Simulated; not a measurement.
## The substitutional impurity Rb_Mg in MgSc2S4 (Fd-3m) at charge −1

Wanted: the geometry of Rb_Mg at charge −1 in MgSc2S4 (Fd-3m), and the states that it brings. We take a cell of 56 host atoms with 1 Mg taken out and 1 Rb put in.

Method: plane-wave PAW DFT, PBEsol; relaxation and single points of a defect supercell at fixed charge in a uniform background.

### Step 1. Set-up

The cell holds 56 atoms: 7 Mg, 1 Rb, 16 Sc and 32 S. Cell: a = 10.581 Å, b = 10.581 Å, c = 10.581 Å, α = 90.0°, β = 90.0°, γ = 90.0°. It derives from MgSc2S4 (space group Fd-3m). Nearest the centre at fractional (0.250, 0.750, 0.750): Rb6 at 0.00 Å, S26 at 2.44 Å, S42 at 2.44 Å, S38 at 2.44 Å, S54 at 2.44 Å, Sc24 at 4.39 Å, Sc13 at 4.39 Å, Sc12 at 4.39 Å. The cell carries charge −1.

The host's dielectric constants go in as inputs: 6.61 for the electrons alone, 15.67 with the ions, from a response run on this crystal (DFPT, PBEsol) at that run's own cell.

The cell's shortest repeat is 10.6 Å.

### Step 2. Geometry, PBEsol

Each atom starts 0.05 Å or so off its site in a random direction: a symmetric start keeps its symmetry, and would miss off-centre moves and Jahn–Teller distortions. Forces are taken at the zone centre alone. The cell holds 1 electron more than the neutral one, with a uniform background that keeps it neutral on the whole.

qm1.relax_smeared/input.yaml

```yaml
crystal:
  lattice:
    - [10.58071308, 0.0, 0.0]
    - [0.0, 10.58071308, 0.0]
    - [0.0, 0.0, 10.58071308]
  atoms:
    - { symbol: Mg, position: [0.0, 0.0, 0.0] }
    - { symbol: Mg, position: [0.0, 0.5, 0.5] }
    - { symbol: Mg, position: [0.5, 0.0, 0.5] }
    - { symbol: Mg, position: [0.5, 0.5, 0.0] }
    - { symbol: Mg, position: [0.25, 0.25, 0.25] }
    - { symbol: Rb, position: [0.25, 0.75, 0.75] }
    - { symbol: Mg, position: [0.75, 0.25, 0.75] }
    - { symbol: Mg, position: [0.75, 0.75, 0.25] }
    - { symbol: Sc, position: [0.125, 0.125, 0.625] }
    - { symbol: Sc, position: [0.125, 0.625, 0.125] }
    - { symbol: Sc, position: [0.625, 0.125, 0.125] }
    - { symbol: Sc, position: [0.625, 0.625, 0.625] }
    - { symbol: Sc, position: [0.375, 0.375, 0.625] }
    - { symbol: Sc, position: [0.375, 0.875, 0.125] }
    - { symbol: Sc, position: [0.875, 0.375, 0.125] }
    - { symbol: Sc, position: [0.875, 0.875, 0.625] }
    - { symbol: Sc, position: [0.375, 0.125, 0.875] }
    - { symbol: Sc, position: [0.375, 0.625, 0.375] }
    - { symbol: Sc, position: [0.875, 0.125, 0.375] }
    - { symbol: Sc, position: [0.875, 0.625, 0.875] }
    - { symbol: Sc, position: [0.125, 0.375, 0.875] }
    - { symbol: Sc, position: [0.125, 0.875, 0.375] }
    - { symbol: Sc, position: [0.625, 0.375, 0.375] }
    - { symbol: Sc, position: [0.625, 0.875, 0.875] }
    - { symbol: S, position: [0.38308278, 0.11691722, 0.11691722] }
    - { symbol: S, position: [0.38308278, 0.61691722, 0.61691722] }
    - { symbol: S, position: [0.88308278, 0.11691722, 0.61691722] }
    - { symbol: S, position: [0.88308278, 0.61691722, 0.11691722] }
    - { symbol: S, position: [0.36691722, 0.36691722, 0.86691722] }
    - { symbol: S, position: [0.36691722, 0.86691722, 0.36691722] }
    - { symbol: S, position: [0.86691722, 0.36691722, 0.36691722] }
    - { symbol: S, position: [0.86691722, 0.86691722, 0.86691722] }
    - { symbol: S, position: [0.36691722, 0.13308278, 0.63308278] }
    - { symbol: S, position: [0.36691722, 0.63308278, 0.13308278] }
    - { symbol: S, position: [0.86691722, 0.13308278, 0.13308278] }
    - { symbol: S, position: [0.86691722, 0.63308278, 0.63308278] }
    - { symbol: S, position: [0.11691722, 0.11691722, 0.38308278] }
    - { symbol: S, position: [0.11691722, 0.61691722, 0.88308278] }
    - { symbol: S, position: [0.61691722, 0.11691722, 0.88308278] }
    - { symbol: S, position: [0.61691722, 0.61691722, 0.38308278] }
    - { symbol: S, position: [0.38308278, 0.38308278, 0.38308278] }
    - { symbol: S, position: [0.38308278, 0.88308278, 0.88308278] }
    - { symbol: S, position: [0.88308278, 0.38308278, 0.88308278] }
    - { symbol: S, position: [0.88308278, 0.88308278, 0.38308278] }
    - { symbol: S, position: [0.13308278, 0.36691722, 0.63308278] }
    - { symbol: S, position: [0.13308278, 0.86691722, 0.13308278] }
    - { symbol: S, position: [0.63308278, 0.36691722, 0.13308278] }
    - { symbol: S, position: [0.63308278, 0.86691722, 0.63308278] }
    - { symbol: S, position: [0.13308278, 0.13308278, 0.86691722] }
    - { symbol: S, position: [0.13308278, 0.63308278, 0.36691722] }
    - { symbol: S, position: [0.63308278, 0.13308278, 0.36691722] }
    - { symbol: S, position: [0.63308278, 0.63308278, 0.86691722] }
    - { symbol: S, position: [0.11691722, 0.38308278, 0.11691722] }
    - { symbol: S, position: [0.11691722, 0.88308278, 0.61691722] }
    - { symbol: S, position: [0.61691722, 0.38308278, 0.61691722] }
    - { symbol: S, position: [0.61691722, 0.88308278, 0.11691722] }
  host:
    repeats: [1, 1, 1]
    atoms:
      - { symbol: Mg, position: [0.0, 0.0, 0.0] }
      - { symbol: Mg, position: [0.0, 0.5, 0.5] }
      # ... 54 more atoms of the perfect host
total_charge: -1
basis:
  ecutwfc: 420
  xc_grid: 2
hamiltonian:
  xc: pbesol
kpoints:
  mp_grid: { grid: [1, 1, 1] }
scf:
  occupations: { method: fermi_dirac, width: 0.01 }
  max_iter: 60
output:
  forces: true
  charged_corrections:
    epsilon: 6.61
    static_epsilon: 15.67
    defect_position: [0.25, 0.75, 0.75]
relax:
  f_tol: 0.01
  max_steps: 80
  random_displacement: { amplitude: 0.05, seed: 7691 }
checkpoint:
  write: "../qm1.relax_smeared.run"
  compress: false
  write_wavefunctions: true
  write_every: 100000
```

Started as:

```console
$ dft run input.yaml --threads 4 --pin off --max-ram 7536MiB --backend cpu --events-out ev --progress --plain --runs-dir out
```

Numbers of over 12 decimals in the logs are rounded to 6 here.

Log:

```text
[... repeated set-up lines and file paths are left out, and long positions are rounded to six places ...]
Engine: dft, x86_64-unknown-linux-gnu
Pseudopotentials: kind: paw
Pseudopotential: Mg, paw, valence charge 10, recommended cutoff 420 eV (normal), Mg.paw
Pseudopotential: Rb, paw, valence charge 9, recommended cutoff 420 eV (normal), Rb.paw
Pseudopotential: Sc, paw, valence charge 11, recommended cutoff 420 eV (normal), Sc.paw
Pseudopotential: S, paw, valence charge 6, recommended cutoff 420 eV (normal), S.paw
Functional definition: PBEsol
  exchange = pbesol_x
  correlation = pbesol_c
Crystal: 56 atoms, lattice volume = 1184.527 Å³
Basis set: ecut = 420 eV, 23031 PW (Γ), exchange–correlation on 144×144×144 points (8 copies of the dense FFT grid, shifted against one another)
Bands: 280, of which v1, the nominal top of the filled ones, is band 224 counted from 1 (223 counted from 0)
Symmetry: 1 space group operations
k-points: 1
Non-local potential: Mg, projectors of the file, l = 0: 3, l = 1: 2, l = 2: 1
Non-local potential: Rb, projectors of the file, l = 0: 3, l = 1: 2, l = 2: 2
Non-local potential: Sc, projectors of the file, l = 0: 3, l = 1: 2, l = 2: 3, l = 3: 1
Non-local potential: S, projectors of the file, l = 0: 2, l = 1: 2, l = 2: 2
PAW form: soft (Blöchl's): semilocal exchange-correlation on the pseudo side does not see the compensation charge
PAW frozen core: Mg, regenerated for the run's functional, and the local potential with it (the file was generated under x = pbe(κ = 0.804, μ = 0.219515), c = pbe(β = 0.066725))
PAW frozen core: Rb, regenerated for the run's functional, and the local potential with it (the file was generated under x = pbe(κ = 0.804, μ = 0.219515), c = pbe(β = 0.066725))
PAW frozen core: Sc, regenerated for the run's functional, and the local potential with it (the file was generated under x = pbe(κ = 0.804, μ = 0.219515), c = pbe(β = 0.066725))
PAW frozen core: S, regenerated for the run's functional, and the local potential with it (the file was generated under x = pbe(κ = 0.804, μ = 0.219515), c = pbe(β = 0.066725))
PAW one-centre angular grid: Mg, 110 points (default); XC on 64 Gauss nodes
PAW one-centre angular grid: Rb, 110 points (default); XC on 64 Gauss nodes
PAW one-centre angular grid: Sc, 590 points (default); XC on 64 Gauss nodes
PAW one-centre angular grid: S, 110 points (default); XC on 64 Gauss nodes
Initial density: superposition of atomic densities (neutral atoms scaled as one to the charged cell's electrons: chi_scale 0, normalization atom), corrected by the library's trained network
Initial wavefunctions: pseudopotential atomic-orbital guess
Functional: x = pbesol(κ = 0.804, μ = 0.123457), c = pbesol(β = 0.046)
SCF iter   1: F=—  HF=-78789.017723 eV  |F-HF|=—  |Δ(HF+E_count)|=         —  Δρ=5.84e-3  dr2=4.19e-1  ethr=1.77e-3  ⟨swp⟩=6.0  Hψ=1141  notcnv=0  defer=8
preconditioner: auto → Resta (q_TF=auto, 2.320 Å⁻¹)  ε∞=6.2  [insulator: Δε(μ)=1.551 eV  Ē_g=7.660 eV  σ=0.010 eV  W_gap=1.00  n_scr=250 (ndim 8)  ℏωp=17.5 eV  f_vac=0.022  D(μ)=0.00/eV (n_scr^D=0)  ε∞_Penn≈6.2]
SCF iter   2: F=—  HF=-78788.889230 eV  |F-HF|=—  |Δ(HF+E_count)|=   1.28e-1  Δρ=2.64e-3  dr2=1.04e-1  ethr=9.35e-5  ⟨swp⟩=3.0  Hψ=553  notcnv=0  defer=47
SCF iter   3: F=—  HF=-78788.860305 eV  |F-HF|=—  |Δ(HF+E_count)|=   2.89e-2  Δρ=6.90e-4  dr2=9.01e-3  ethr=2.32e-5  ⟨swp⟩=2.0  Hψ=373  notcnv=0  defer=47
SCF iter   4: F=—  HF=-78788.859371 eV  |F-HF|=—  |Δ(HF+E_count)|=   9.34e-4  Δρ=2.73e-4  dr2=1.18e-3  ethr=2.01e-6  ⟨swp⟩=2.0  Hψ=418  notcnv=0  defer=47
SCF iter   5: F=—  HF=-78788.860400 eV  |F-HF|=—  |Δ(HF+E_count)|=   1.03e-3  Δρ=7.13e-5  dr2=1.08e-4  ethr=2.64e-7  ⟨swp⟩=2.0  Hψ=414  notcnv=0  defer=47
SCF iter   6: F=—  HF=-78788.860462 eV  |F-HF|=—  |Δ(HF+E_count)|=   6.24e-5  Δρ=3.08e-5  dr2=1.96e-5  ethr=2.40e-8  ⟨swp⟩=2.0  Hψ=399  notcnv=0  defer=47
SCF iter   7: F=—  HF=-78788.860471 eV  |F-HF|=—  |Δ(HF+E_count)|=   8.94e-6  Δρ=1.23e-5  dr2=3.00e-6  ethr=4.37e-9  ⟨swp⟩=2.0  Hψ=450  notcnv=0  defer=47
SCF iter   8: F=-78788.860473 eV  HF=-78788.860473 eV  |F-HF|=3.73e-7  |Δ(HF+E_count)|=   1.53e-6  Δρ=3.57e-6  dr2=2.39e-7  ethr=5.58e-10  ⟨swp⟩=4.0  Hψ=781  notcnv=0
SCF 1 converged in 8 iterations: F = -78788.860473 eV  dr2 = 2.39e-7
  greatest PAW one-centre occupation: 1.000 electrons in one spin orbital (limit 2), on the Mg atom at site 2 (counted from 0), in its partial waves of l = 0
relax step   1: F+E_penalty+E_count = -78788.86047333 eV  Δ(F+E_penalty+E_count) = +0.000e0 eV  max|allowed force component| = 3.099e0 eV/Å  Δτ_max = 0.0000 Å  (8 SCF iters, dr2 threshold 2.50e-6 eV, accepted)
[... the SCF cycles and remarks between the steps are left out from here to the last step ...]
relax step   2: F+E_penalty+E_count = -78791.36141258 eV  Δ(F+E_penalty+E_count) = -2.501e0 eV  max|allowed force component| = 1.074e0 eV/Å  Δτ_max = 0.1949 Å  (5 SCF iters, dr2 threshold 1.00e-4 eV, accepted)
relax step   3: F+E_penalty+E_count = -78792.11232140 eV  Δ(F+E_penalty+E_count) = -7.509e-1 eV  max|allowed force component| = 1.282e-1 eV/Å  Δτ_max = 0.1891 Å  (6 SCF iters, dr2 threshold 7.22e-5 eV, accepted)
relax step   4: F+E_penalty+E_count = -78792.13581400 eV  Δ(F+E_penalty+E_count) = -2.349e-2 eV  max|allowed force component| = 5.556e-2 eV/Å  Δτ_max = 0.0366 Å  (6 SCF iters, dr2 threshold 1.03e-6 eV, accepted)
relax step   5: F+E_penalty+E_count = -78792.14187665 eV  Δ(F+E_penalty+E_count) = -6.063e-3 eV  max|allowed force component| = 3.295e-3 eV/Å  Δτ_max = 0.0152 Å  (6 SCF iters, dr2 threshold 1.93e-7 eV, accepted)
iter 1 solved again at ethr=3.11e-11 eV; its pass at ethr=3.10e-3 eV (dr2=1.39e-7 eV) is discarded
SCF iter   1: F=—  HF=-78792.141774 eV  |F-HF|=—  |Δ(HF+E_count)|=         —  Δρ=3.21e-6  dr2=1.42e-7  ethr=3.11e-11  ⟨swp⟩=3.0  Hψ=995  notcnv=0  defer=47
SCF iter   2: F=—  HF=-78792.141877 eV  |F-HF|=—  |Δ(HF+E_count)|=   1.02e-4  Δρ=1.65e-6  dr2=5.85e-8  ethr=2.23e-11  ⟨swp⟩=3.0  Hψ=960  notcnv=0
SCF iter   3: F=-78792.141877 eV  HF=-78792.141877 eV  |F-HF|=1.72e-8  |Δ(HF+E_count)|=   2.28e-8  Δρ=9.87e-7  dr2=2.54e-8  ethr=1.31e-11  ⟨swp⟩=2.0  Hψ=792  notcnv=0
SCF 6 converged in 3 iterations: F = -78792.141877 eV  dr2 = 2.54e-8
relax step   6: F+E_penalty+E_count = -78792.14187668 eV  Δ(F+E_penalty+E_count) = -2.883e-8 eV  max|allowed force component| = 3.293e-3 eV/Å  Δτ_max = 0.0000 Å  (3 SCF iters, accepted)
NSCF: frozen V_eff on 1 k-points
the band table was solved once a step of the walk had ended and its energy, with any forces and stress, was formed, with the checks that follow a solve (1068 applications of the Hamiltonian). They found nothing against the state; [...]
SCF converged after 3 iterations
Free energy (F): -78792.141877 eV
Harris-Foulkes:  -78792.141877 eV  (|F-HF|=1.72e-8)
Internal energy: -78792.141877 eV  (E = F + TS)
E sigma→0 (E₀):  -78792.141877 eV
Fermi energy:    6.864119 eV
--- Per-component energies (eV) ---
  E_band       = -5463.659778
  E_kinetic    = 8398.882214
  E_local      = -32537.271267  (includes V_loc(G=0)·N_el)
  E_nonlocal   = 3059.325726
  E_hartree    = 11577.744532
  E_xc         = -5117.415861
  E_vxc        = -5325.340004  (∫ρ·V_xc dr)
  E_paw        = -38130.441475  (= ΣΔE_a)
  E_vpaw       = -2214.745979  (= ΣTr[D̂ρ^β])
  E_aug_tail   = 0.000180  (compensation charges beyond the density's cutoff)
  E_ewald      = -26047.548410
  E_core_change = 4.582485  (= ΣΔE_core)
  E_smearing   = -0.000000  (= −TS)
  E_closure    = 0.000000  (closes the sum)
  E_deformation_potential = -13.701959  (in the stress; not in F)
  Σ components = -78792.141877   (vs F -78792.141877, Δ=0.00e0)
--- Forces (eV/Å), atoms counted from 1 ---
  atom   1  Mg     0.00249988    -0.00241701    -0.00158909
  atom   2  Mg     0.00237905     0.00275174     0.00236841
  [... 3 atoms left out ...]
  atom   6  Rb     0.00109569    -0.00000320     0.00119023
  [... 5 atoms left out ...]
  atom  12  Sc    -0.00217582     0.00217016     0.00202031
  atom  13  Sc    -0.00214646     0.00025905     0.00214697
  atom  14  Sc    -0.00193000    -0.00198746    -0.00122301
  [... 3 atoms left out ...]
  atom  18  Sc    -0.00118425     0.00224894     0.00081846
  [... 2 atoms left out ...]
  atom  21  Sc     0.00052461     0.00073190    -0.00154435
  [... 4 atoms left out ...]
  atom  26  S      0.00207879    -0.00171726    -0.00300994
  [... 11 atoms left out ...]
  atom  38  S     -0.00186016    -0.00253253     0.00191857
  [... 3 atoms left out ...]
  atom  42  S      0.00329275     0.00277529     0.00152407
  [... 11 atoms left out ...]
  atom  54  S     -0.00190901     0.00130469    -0.00204279
  [... 2 atoms left out ...]
  max |Σ_I F_I| component: 4.17e-5 eV/Å
--- Charged-cell corrections in eV (Makov–Payne, q = -1.000 e, ε = 15.670) ---
  F (periodic)     = -78792.141877  (uncorrected; the corrections below are reported, never added to it)
  E_corr1          = +0.123209  (monopole, q²α_M/2εL)
  F Makov-Payne    = -78792.018668  (F + E_corr1; no measured alignment; for a localised charge, not one spread in a band: unchecked)
  no potential alignment in this run, which stands beside a crystal: run the host's input off dft write-host-input, and read the two finished runs by dft place-levels (neither reads a slab, a wire or a sheet, whose cell leaves a vacuum)
--- Band table (eV) ---
  k-point 0: bands = ["-68.3696", "-68.3692", "-68.3692", "-68.3690", [... 272 left out ...] "9.8364", "9.9001", "9.9407", "9.9411"]
--- Relaxed structure (6 steps of the walk, 6 accepted, 0 SCFs on fresh bases) ---
  F+E_penalty+E_count = -78792.14187668 eV   max|allowed force component| = 3.293e-3 eV/Å
  atoms:
    - { symbol: Mg, position: [0.000254, -0.000319, -0.000232] }
    - { symbol: Mg, position: [0.000242, 0.499839, 0.499992] }
    [... 3 atoms left out ...]
    - { symbol: Rb, position: [0.250008, 0.749587, 0.749382] }
    [... 5 atoms left out ...]
    - { symbol: Sc, position: [0.631513, 0.620716, 0.620915] }
    - { symbol: Sc, position: [0.379277, 0.368599, 0.620998] }
    - { symbol: Sc, position: [0.379063, 0.878694, 0.131050] }
    [... 3 atoms left out ...]
    - { symbol: Sc, position: [0.379113, 0.620823, 0.368939] }
    [... 2 atoms left out ...]
    - { symbol: Sc, position: [0.121409, 0.368899, 0.878888] }
    [... 4 atoms left out ...]
    - { symbol: S, position: [0.403195, 0.596895, 0.597237] }
    [... 11 atoms left out ...]
    - { symbol: S, position: [0.097508, 0.597256, 0.902804] }
    [... 3 atoms left out ...]
    - { symbol: S, position: [0.402567, 0.902259, 0.902618] }
    [... 11 atoms left out ...]
    - { symbol: S, position: [0.097337, 0.902822, 0.597248] }
    [... 2 atoms left out ...]
```

The job ended after 16 s (4 threads of Intel Xeon 6975P-C (Granite Rapids), shared host; peak memory 1.4 GiB).

Relaxation path:

| step | energy less that of the first step (eV) | largest force component (eV/Å) |
| --- | --- | --- |
| 1 | 0.0000 | 3.0991 |
| 2 | -2.5009 | 1.0745 |
| 3 | -3.2518 | 0.1282 |
| 4 | -3.2753 | 0.0556 |
| 5 | -3.2814 | 0.0033 |
| 6 | -3.2814 | 0.0033 |

The atoms that moved most (Å, from the sites as typed, ahead of the random displacement, the mean shift of all atoms taken out):

| atom | dx | dy | dz | length |
| --- | --- | --- | --- | --- |
| S26 | 0.211 | -0.209 | -0.207 | 0.363 |
| S54 | -0.209 | 0.211 | -0.207 | 0.362 |
| S38 | -0.207 | -0.206 | 0.209 | 0.359 |
| S42 | 0.204 | 0.205 | 0.208 | 0.356 |
| Sc12 | 0.067 | -0.043 | -0.042 | 0.090 |
| Sc9 | -0.043 | 0.067 | -0.041 | 0.090 |
| Sc13 | 0.044 | -0.065 | -0.042 | 0.089 |
| Sc10 | -0.041 | -0.040 | 0.066 | 0.087 |

The largest force component ends at 0.0033 eV/Å, within the tolerance of 0.01 eV/Å. The energy fell by 3.28 eV, counted from the randomly displaced start.

Neighbours of Rb6 at the end:

| atom | distance (Å) |
| --- | --- |
| S26 | 2.798 |
| S54 | 2.798 |
| S38 | 2.799 |
| S42 | 2.801 |
| S50 | 4.350 |
| S45 | 4.351 |
| S36 | 4.352 |
| S30 | 4.353 |
| S33 | 4.358 |
| S48 | 4.358 |
| S29 | 4.360 |
| S52 | 4.361 |
| S32 | 4.361 |
| S49 | 4.363 |
| S34 | 4.365 |
| S46 | 4.365 |

(Continued in part 2 of 2.)

[Logs are printed without paths, hosts, clocks, repeated set-up lines and the standing remarks that a program may print on its own settings, such as how far it seeks lower states.]

[Hosts, paths, dates, database ids (printed as entryN), source tags and the programs' standing remarks are cut or masked in the printed files.]

[A defect's name tells the site on which it was built; relaxed atoms can leave that site.]

[For some hosts the program warned that the k-mesh of the response run may be too coarse for force constants and the static dielectric constant; such warnings are not shown here.]
